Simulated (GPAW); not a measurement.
## WS2 (Tungstenite): convergence and level of theory in optics

How far do the settings move the optical read-outs of WS2 (Tungstenite)? The cell comes from an older database entry, whose edges can differ from later determinations, mostly by under a per cent.

Program: GPAW 26.7.0. Level of theory: DFT, RPBE, plane-wave PAW (GPAW data sets), scalar-relativistic, RPA, optical limit. Results are calculated unless marked as measured.

The database entry behind the starting cell differs from later determinations by our own check (an axis about 1.4 % long against later determinations), so it need not match the best structure at ambient conditions.

### 1. Set-up

It takes space group P6_3/mmc (No. 194, hexagonal). Conventional cell: a = 3.180 Å, b = 3.180 Å, c = 12.500 Å, α = 90.00°, β = 90.00°, γ = 120.00°. Nearest to W lie 6 S at 2.41 Å. S has 3 W at 2.41 Å nearest. Farther neighbours and most contacts between anions are not listed.

### 2. Ground state

First the ground state: is it a metal or has it a gap?

This step: DFT, RPBE, plane-wave PAW (GPAW data sets), scalar-relativistic, ground state (GPAW 26.7.0).

gs.py reads:

```python
from ase import Atoms
from ase.dft.bandgap import bandgap
from gpaw import GPAW, PW, FermiDirac

atoms = Atoms(['W', 'W', 'S', 'S', 'S', 'S'],
              cell=[[3.179999999980, 0.000000000000, 0.000000000000],
                    [-1.589999999990, 2.753960784017, 0.000000000000],
                    [0.000000000000, 0.000000000000, 12.500000000000]],
              scaled_positions=[[0.666666666667, 0.333333333333, 0.750000000000],
                                [0.333333333333, 0.666666666667, 0.250000000000],
                                [0.666666666667, 0.333333333333, 0.375000000000],
                                [0.333333333333, 0.666666666667, 0.875000000000],
                                [0.666666666667, 0.333333333333, 0.125000000000],
                                [0.333333333333, 0.666666666667, 0.625000000000]],
              pbc=[True, True, True])
atoms.calc = GPAW(mode=PW(450), xc='RPBE', kpts={'size': (8, 8, 2), 'gamma': True},
                  occupations=FermiDirac(0.05), maxiter=150, txt='gs.txt')
print('energy (eV)', atoms.get_potential_energy())
print('Fermi level (eV)', atoms.calc.get_fermi_level())
print('valence electrons', atoms.calc.get_number_of_electrons())
print('gap (eV)', bandgap(atoms.calc, output=None)[0])
print('direct gap (eV)', bandgap(atoms.calc, direct=True, output=None)[0])
atoms.calc.write('gs.gpw')
```

Launch:

```
$ OMP_NUM_THREADS=1 python gs.py
```

Numbers of over 12 decimals in the logs are rounded to 6 here.

Log:

```text
__  _  _
 | _ |_)|_||  |
 |__||  | ||/\| - 26.7.0

Versions:
  Python: 3.12.14
  ASE:    3.29.0
  Numpy:  2.5.5
  Scipy:  1.18.1
  Libxc:  7.0.0

Input parameters:
  mode=PW(ecut=450.000000),
  kpts=MonkhorstPack(size=(8, 8, 2), gamma=True),
  maxiter=150,
  occupations=Occupations(name='fermi-dirac', width=0.05, fixmagmom=False),
  xc=XC(name='RPBE')

Diagonalizing LCAO Hamiltonian
Converting LCAO to pw mode

[...]
|         33 |        11.032 |     0.000 |
|        ... |               |           |
|         35 |        13.421 |     0.000 |

Gap: 1.236 eV
Transition (v -> c):
  (s=0, k=0, n=25, [0.00, 0.00, 0.00]) -> (s=0, k=8, n=26, [0.38, -0.12, 0.00])
Direct/indirect transitions are different
Direct gap: 2.187 eV
Transition at: (s=0, k=12, n=25, [0.38, 0.38, 0.00])

--- standard output ---
energy (eV) -41.845169522743
Fermi level (eV) 9.086730
valence electrons 52.0
gap (eV) 1.236340
direct gap (eV) 2.186583
[key lines of the parts left out:]
Converged in 11 steps
Free energy:     -41.845170
dipole moment: (0.000004, 0.000006, 0.000029)  # |e|*Ang
```

The job ended after 31 s (1 thread of Arm Neoverse V1, shared host; peak memory 0.19 GiB).

This step gave:

```
energy                 : -41.85 eV
Fermi energy           : 9.087 eV
gap on the k-mesh      : 1.236 eV
direct gap on the mesh : 2.187 eV
electrons              : 52
```

There is a gap, 1.24 eV on this mesh (points off the mesh can give less), so no carriers' term is needed.

### 3. Bands for the response

The response needs many more empty bands than the density does.

This step: DFT, RPBE, plane-wave PAW (GPAW data sets), scalar-relativistic, bands at fixed density (GPAW 26.7.0).

nscf.py reads:

```python
from ase.dft.bandgap import bandgap
from gpaw import GPAW, FermiDirac

calc = GPAW('gs.gpw').fixed_density(kpts={'size': (12, 12, 6), 'gamma': True}, nbands=69, convergence={'bands': 63},
                                    occupations=FermiDirac(0.001), txt='nscf.txt')
print('gap (eV)', bandgap(calc, output=None)[0])
print('direct gap (eV)', bandgap(calc, direct=True, output=None)[0])
print('top band over the Fermi level (eV)', min(calc.get_eigenvalues(kpt=k)[62] for k in range(len(calc.get_ibz_k_points()))) - calc.get_fermi_level())
calc.write('full.gpw', mode='all')
```

Launch:

```
$ OMP_NUM_THREADS=1 python nscf.py
```

Log:

```text
Diagonalizing LCAO Hamiltonian
Converting LCAO to pw mode
convergence criteria:
- Maximum integral of absolute [eigenst]ate change: 4e-08 eV^2 / valence electron
maximum number of iterations: 150

SCF iterations
|iter     |      energy | eigst |  dens |
|iter:   1||             | +2.93 |       |
|iter:   2||             | +1.78 |       |
|iter:   3||             | +0.75 |       |
[...]
|iter:  19||             | -7.18 |       |
|iter:  20||             | -7.40 |       |
|iter:  21||             | -7.63c|       |
SCF steps: 21
  __  _  _
 | _ |_)|_||  |
 |__||  | ||/\| - 26.7.0

Versions:
  Python: 3.12.14
  ASE:    3.29.0
  Numpy:  2.5.5
  Scipy:  1.18.1
  Libxc:  7.0.0

Input parameters:
  mode=PW(ecut=450.000000),
  convergence={'bands': 63},
  gpts=array([16, 16, 63]),
  kpts=MonkhorstPack(size=(12, 12, 6), gamma=True),
  maxiter=150,
  nbands=69,
  occupations=Occupations(name='fermi-dirac', width=0.001, fixmagmom=False),
  parallel={},
  xc=XC(name='RPBE')

--- standard output ---
gap (eV) 1.095990
direct gap (eV) 1.740544
top band over the Fermi level (eV) 17.761674
```

Wall time 7.8 min (1 thread); peak memory 0.5 GiB.

This step gave:

```
gap on the k-mesh      : 1.096 eV
direct gap on the mesh : 1.741 eV
```

### 4. Dielectric function, RPA

Local fields let the induced charge screen the field inside the cell, which as a rule lowers ε, most along directions where the density is uneven.

This step: DFT, RPBE, plane-wave PAW (GPAW data sets), scalar-relativistic, RPA, optical limit (GPAW 26.7.0).

df.py reads:

```python
from gpaw.response.df import DielectricFunction

df = DielectricFunction('full.gpw', frequencies={'type': 'nonlinear', 'domega0': 0.03, 'omega2': 8},
                        ecut=30,
                        eta=0.1,
                        nbands=63,
                        txt='df.txt')
for direction in ['x', 'z']:
    df.get_dielectric_function(xc='RPA', direction=direction, filename=f'df_{direction}.csv')
```

Launch:

```
$ OMP_NUM_THREADS=1 python df.py
```

Log:

```text
Using integrator: PointIntegrator
NonLinearFrequencyDescriptor(from 0.000 to 97.120 eV, 538 points)
Nonperiodic BCs:  [False False False]
Using integrator: PointIntegrator
NonLinearFrequencyDescriptor(from 0.000 to 97.120 eV, 538 points)
Nonperiodic BCs:  [False False False]

Calculating chi0 body with:
    Ground state adapter containing:
    Number of spins: 1
    Number of kpoints: 864
    Number of irreducible kpoints: 100
    Number of completely occupied states: 26
    Number of partially occupied states: 26

    Linear response parametrization:
    q_c: [0.0, 0.0, 0.0]
[...]
Calculating chi0 optical extensions with:
    Ground state adapter containing:
    Number of spins: 1
    Number of kpoints: 864
    Number of irreducible kpoints: 100
    Number of completely occupied states: 26
    Number of partially occupied states: 26

    Linear response parametrization:
    Number of frequency points: 538
    Planewave cutoff: 30.0
    Number of bands: 63
    Number of planewaves: 53
    Broadening (eta): 0.1
Integrating chi0 head and wings.

Symmetries of q_c:
    Direct symmetries (Uq -> q): 12
    Indirect symmetries (TUq -> q): 0
In total 12 allowed symmetries.

100 groups of equivalent kpoints. 88.425926% reduction.

Integral kind: spectral function wings
```

The job ended after 56 s (1 thread; peak memory 0.32 GiB).

Numbers from this step:

| Quantity | Value |
| --- | --- |
| electronic dielectric constant ε∞, mean over x, y and z (by symmetry where fewer were run) | 9.854 |
| main peak of Im epsilon, first axis | 2.999 eV |

The Im ε has structure finer than the step of the table below, so its rows give means over 1 eV, whole bins alone (the curve runs from 0 to 17.7 eV). Peaks (eV: height): E ∥ x 3.0: 16.7, 4.7: 13.8; E ∥ z 3.3: 3.26, 10.1: 6.61, 11.6: 7.91, 14.7: 3.16.

Values under the direct gap are tails of Lorentzian lines. Im ε against photon energy; means over each step:

| photon energy (eV) | E ∥ x | E ∥ z |
| --- | --- | --- |
| 1 | 0.309 | 0.0327 |
| 2 | 4.53 | 0.232 |
| 3 | 14.9 | 2.56 |
| 4 | 12.3 | 2.09 |
| 5 | 11.2 | 1.81 |
| 6 | 8.26 | 1.93 |
| 7 | 6.44 | 2.31 |
| 8 | 4.31 | 2.86 |
| 9 | 3.71 | 3.88 |
| 10 | 3.27 | 5.51 |
| 11 | 3.19 | 5.40 |
| 12 | 2.82 | 6.66 |
| 13 | 2.23 | 3.35 |
| 14 | 1.80 | 2.19 |
| 15 | 1.50 | 2.84 |
| 16 | 1.20 | 2.68 |
| 17 | 0.858 | 1.68 |

### 5. ALDA kernel

The adiabatic LDA kernel adds short-range exchange and correlation to the response; in crystals it binds no excitons.

This step: DFT, RPBE, plane-wave PAW (GPAW data sets), scalar-relativistic, linear-response TDDFT with the ALDA kernel, optical limit (GPAW 26.7.0).

df.py, as its differences from that of step 4:

```diff
@@ -7,3 +7,3 @@
                         txt='df.txt')
-for direction in ['x', 'z']:
-    df.get_dielectric_function(xc='RPA', direction=direction, filename=f'df_{direction}.csv')
+for direction in ['x']:
+    df.get_dielectric_function(xc='ALDA', direction=direction, filename=f'df_{direction}.csv')
```

Launch:

```
$ OMP_NUM_THREADS=1 python df.py
```

Log:

```text
Using integrator: PointIntegrator
NonLinearFrequencyDescriptor(from 0.000 to 97.120 eV, 538 points)
Nonperiodic BCs:  [False False False]
Using integrator: PointIntegrator
NonLinearFrequencyDescriptor(from 0.000 to 97.120 eV, 538 points)
Nonperiodic BCs:  [False False False]

Calculating chi0 body with:
    Ground state adapter containing:
    Number of spins: 1
    Number of kpoints: 864
    Number of irreducible kpoints: 100
    Number of completely occupied states: 26
    Number of partially occupied states: 26

    Linear response parametrization:
    q_c: [0.0, 0.0, 0.0]
[...]
Calculating chi0 optical extensions with:
    Ground state adapter containing:
    Number of spins: 1
    Number of kpoints: 864
    Number of irreducible kpoints: 100
    Number of completely occupied states: 26
    Number of partially occupied states: 26

    Linear response parametrization:
    Number of frequency points: 538
    Planewave cutoff: 30.0
    Number of bands: 63
    Number of planewaves: 53
    Broadening (eta): 0.1
Integrating chi0 head and wings.

Symmetries of q_c:
    Direct symmetries (Uq -> q): 12
    Indirect symmetries (TUq -> q): 0
In total 12 allowed symmetries.

100 groups of equivalent kpoints. 88.425926% reduction.

Integral kind: spectral function wings
```

It took 60 s on 1 thread; peak memory 0.66 GiB.

Read-outs, printed or worked out from the files:

| Quantity | Value |
| --- | --- |
| electronic dielectric constant ε∞ along x | 12.76 |
| main peak of Im epsilon, first axis | 2.979 eV |

The Im ε has structure finer than the step of the table below, so its rows give means over 1 eV, whole bins alone (the curve runs from 0 to 17.7 eV). Peaks (eV: height): base run 3.0: 16.7, 4.7: 13.8; ALDA kernel 3.0: 18.0, 4.7: 14.0.

The runs together. The Im ε by photon energy; means over each step:

```csv
photon energy (eV),base run,ALDA kernel
1,0.309,0.332
2,4.53,5.03
3,14.9,16.0
4,12.3,12.2
5,11.2,11.3
6,8.26,8.35
7,6.44,6.43
8,4.31,4.31
9,3.71,3.74
10,3.27,3.38
11,3.19,3.48
12,2.82,3.02
13,2.23,2.40
14,1.80,1.95
15,1.50,1.58
16,1.20,1.30
17,0.858,0.996
```

ε∞ along x goes from 12.3 to 12.8 and the main peak goes from 3.00 to 2.98 eV, at about the same cost with the bands' step included (this step alone took 60 s, against 56 s). The two runs hold different numbers of directions, so their times don't compare closely.

### 6. Tetrahedron sum

Another way to do the sum over the zone.

This step: DFT, RPBE, plane-wave PAW (GPAW data sets), scalar-relativistic, RPA, optical limit (GPAW 26.7.0).

df.py, as its differences from that of step 5:

```diff
@@ -6,4 +6,5 @@
                         nbands=63,
+                        integrationmode='tetrahedron integration',
                         txt='df.txt')
 for direction in ['x']:
-    df.get_dielectric_function(xc='ALDA', direction=direction, filename=f'df_{direction}.csv')
+    df.get_dielectric_function(xc='RPA', direction=direction, filename=f'df_{direction}.csv')
```

Launch:

```
$ OMP_NUM_THREADS=1 python df.py
```

Log:

```text
Using integrator: TetrahedronIntegrator
NonLinearFrequencyDescriptor(from 0.000 to 97.120 eV, 538 points)
Nonperiodic BCs:  [False False False]
Using integrator: TetrahedronIntegrator
NonLinearFrequencyDescriptor(from 0.000 to 97.120 eV, 538 points)
Nonperiodic BCs:  [False False False]

Calculating chi0 body with:
    Ground state adapter containing:
    Number of spins: 1
    Number of kpoints: 864
    Number of irreducible kpoints: 100
    Number of completely occupied states: 26
    Number of partially occupied states: 26

    Linear response parametrization:
[...]
100 groups of equivalent kpoints. 88.425926% reduction.

Calculating chi0 optical extensions with:
    Ground state adapter containing:
    Number of spins: 1
    Number of kpoints: 864
    Number of irreducible kpoints: 100
    Number of completely occupied states: 26
    Number of partially occupied states: 26

    Linear response parametrization:
    Number of frequency points: 538
    Planewave cutoff: 30.0
    Number of bands: 63
    Number of planewaves: 53
    Broadening (eta): 0.1
Integrating chi0 head and wings.

Symmetries of q_c:
    Direct symmetries (Uq -> q): 12
    Indirect symmetries (TUq -> q): 0
In total 12 allowed symmetries.

100 groups of equivalent kpoints. 88.425926% reduction.
```

The job ended after 69 s (1 thread; peak memory 0.32 GiB).

This step gave:

* electronic dielectric constant ε∞ along x: 13.04
* main peak of Im epsilon, first axis: 3.091 eV

The tetrahedron sum gives smoother curves; where it departs from the point sum, at least one of the two isn't converged on this mesh.

The Im ε has structure finer than the step of the table below, so its rows give means over 0.5 eV, whole bins alone (the curve runs from 0 to 17.7 eV). Peaks (eV: height): base run 3.02: 16.7, 4.65: 13.8; tetrahedron sum 3.10: 21.5, 4.89: 13.8.

The runs together. Im ε against photon energy; means over each step:

| photon energy (eV) | base run | tetrahedron sum |
| --- | --- | --- |
| 0.5 | 0.1000 | 0.107 |
| 1.0 | 0.264 | 0.270 |
| 1.5 | 1.20 | 0.741 |
| 2.0 | 3.33 | 4.51 |
| 2.5 | 11.0 | 12.9 |
| 3.0 | 15.7 | 21.1 |
| 3.5 | 14.8 | 14.5 |
| 4.0 | 11.9 | 9.03 |
| 4.5 | 12.4 | 12.0 |
| 5.0 | 11.3 | 13.1 |
| 5.5 | 8.58 | 10.4 |
| 6.0 | 8.53 | 8.89 |
| 6.5 | 7.55 | 7.23 |
| 7.0 | 6.25 | 5.48 |
| 7.5 | 5.70 | 4.36 |
| 8.0 | 3.97 | 3.43 |
| 8.5 | 3.97 | 3.73 |
| 9.0 | 3.42 | 3.47 |
| 9.5 | 3.78 | 3.52 |
| 10.0 | 3.21 | 3.41 |
| 10.5 | 2.97 | 2.97 |
| 11.0 | 3.13 | 2.82 |
| 11.5 | 3.36 | 3.04 |
| 12.0 | 2.94 | 2.95 |
| 12.5 | 2.34 | 2.49 |
| 13.0 | 2.18 | 2.35 |
| 13.5 | 2.06 | 1.99 |
| 14.0 | 1.72 | 1.82 |
| 14.5 | 1.80 | 1.89 |
| 15.0 | 1.44 | 1.64 |
| 15.5 | 1.32 | 1.44 |
| 16.0 | 1.20 | 1.29 |
| 16.5 | 1.04 | 1.09 |
| 17.0 | 0.834 | 0.853 |

ε∞ along x goes from 12.3 to 13.0 and the main peak goes from 3.00 to 3.09 eV, at about the same cost with the bands' step included (this step alone took 69 s, against 56 s). The two runs hold different numbers of directions, so their times don't compare closely.

### 7. Bootstrap kernel with scissors of 1 eV

A long-range kernel whose strength is iterated with ε.

This step: DFT, RPBE, plane-wave PAW (GPAW data sets), scalar-relativistic, linear-response TDDFT with the bootstrap kernel, optical limit (GPAW 26.7.0).

df.py reads:

```python
from gpaw.response.df import DielectricFunction

df = DielectricFunction('full.gpw', frequencies={'type': 'nonlinear', 'domega0': 0.03, 'omega2': 8},
                        ecut=30,
                        eta=0.1,
                        nbands=63,
                        eshift=1,
                        txt='df.txt')
for direction in ['x']:
    df.get_dielectric_function(xc='Bootstrap', direction=direction, filename=f'df_{direction}.csv')
```

Launch:

```
$ OMP_NUM_THREADS=1 python df.py
```

Log:

```text
Using integrator: PointIntegrator
NonLinearFrequencyDescriptor(from 0.000 to 97.120 eV, 538 points)
Nonperiodic BCs:  [False False False]
Using integrator: PointIntegrator
NonLinearFrequencyDescriptor(from 0.000 to 97.120 eV, 538 points)
Nonperiodic BCs:  [False False False]

Calculating chi0 body with:
    Ground state adapter containing:
    Number of spins: 1
    Number of kpoints: 864
    Number of irreducible kpoints: 100
    Number of completely occupied states: 26
    Number of partially occupied states: 26

    Linear response parametrization:
    q_c: [0.0, 0.0, 0.0]
[...]
Calculating chi0 optical extensions with:
    Ground state adapter containing:
    Number of spins: 1
    Number of kpoints: 864
    Number of irreducible kpoints: 100
    Number of completely occupied states: 26
    Number of partially occupied states: 26

    Linear response parametrization:
    Number of frequency points: 538
    Planewave cutoff: 30.0
    Number of bands: 63
    Number of planewaves: 53
    Broadening (eta): 0.1
Integrating chi0 head and wings.

Symmetries of q_c:
    Direct symmetries (Uq -> q): 12
    Indirect symmetries (TUq -> q): 0
In total 12 allowed symmetries.

100 groups of equivalent kpoints. 88.425926% reduction.

Integral kind: spectral function wings
```

Elapsed: 56 s, on 1 thread; peak memory 0.32 GiB.

Numbers from this step:

- electronic dielectric constant ε∞ along x: 10.96
- main peak of Im epsilon, first axis: 3.948 eV

The Im ε has structure finer than the step of the table below, so its rows give means over 1 eV, whole bins alone (the curve runs from 0 to 17.7 eV). Peaks (eV: height): base run 3.0: 16.7, 4.7: 13.8; bootstrap kernel with scissors of 1 eV 3.9: 20.5, 5.6: 14.0.

The runs together. Table of Im ε by photon energy; means over each step:

| photon energy (eV) | base run | bootstrap kernel with scissors of 1 eV |
| --- | --- | --- |
| 1 | 0.309 | 0.111 |
| 2 | 4.53 | 0.452 |
| 3 | 14.9 | 6.49 |
| 4 | 12.3 | 18.1 |
| 5 | 11.2 | 12.8 |
| 6 | 8.26 | 11.0 |
| 7 | 6.44 | 8.00 |
| 8 | 4.31 | 6.11 |
| 9 | 3.71 | 4.09 |
| 10 | 3.27 | 3.58 |
| 11 | 3.19 | 3.15 |
| 12 | 2.82 | 3.11 |
| 13 | 2.23 | 2.72 |
| 14 | 1.80 | 2.16 |
| 15 | 1.50 | 1.74 |
| 16 | 1.20 | 1.46 |
| 17 | 0.858 | 1.17 |

ε∞ along x goes from 12.3 to 11.0 and the main peak goes from 3.00 to 3.95 eV, at about the same cost with the bands' step included (this step alone took 56 s, against 56 s). Kernel and scissors change together here, so their effects are mixed. The two runs hold different numbers of directions, so their times don't compare closely.

(Continued in part 2 of 2.)

[Machine, clock and banner lines and Python warnings are left out of the logs.]

[Logs are printed without paths, hosts, clocks, repeated set-up lines and the standing remarks that a program may print on its own settings, such as how far it seeks lower states.]

[Hosts, paths, dates, database ids (printed as entryN), source tags and the programs' standing remarks are cut or masked in the printed files.]
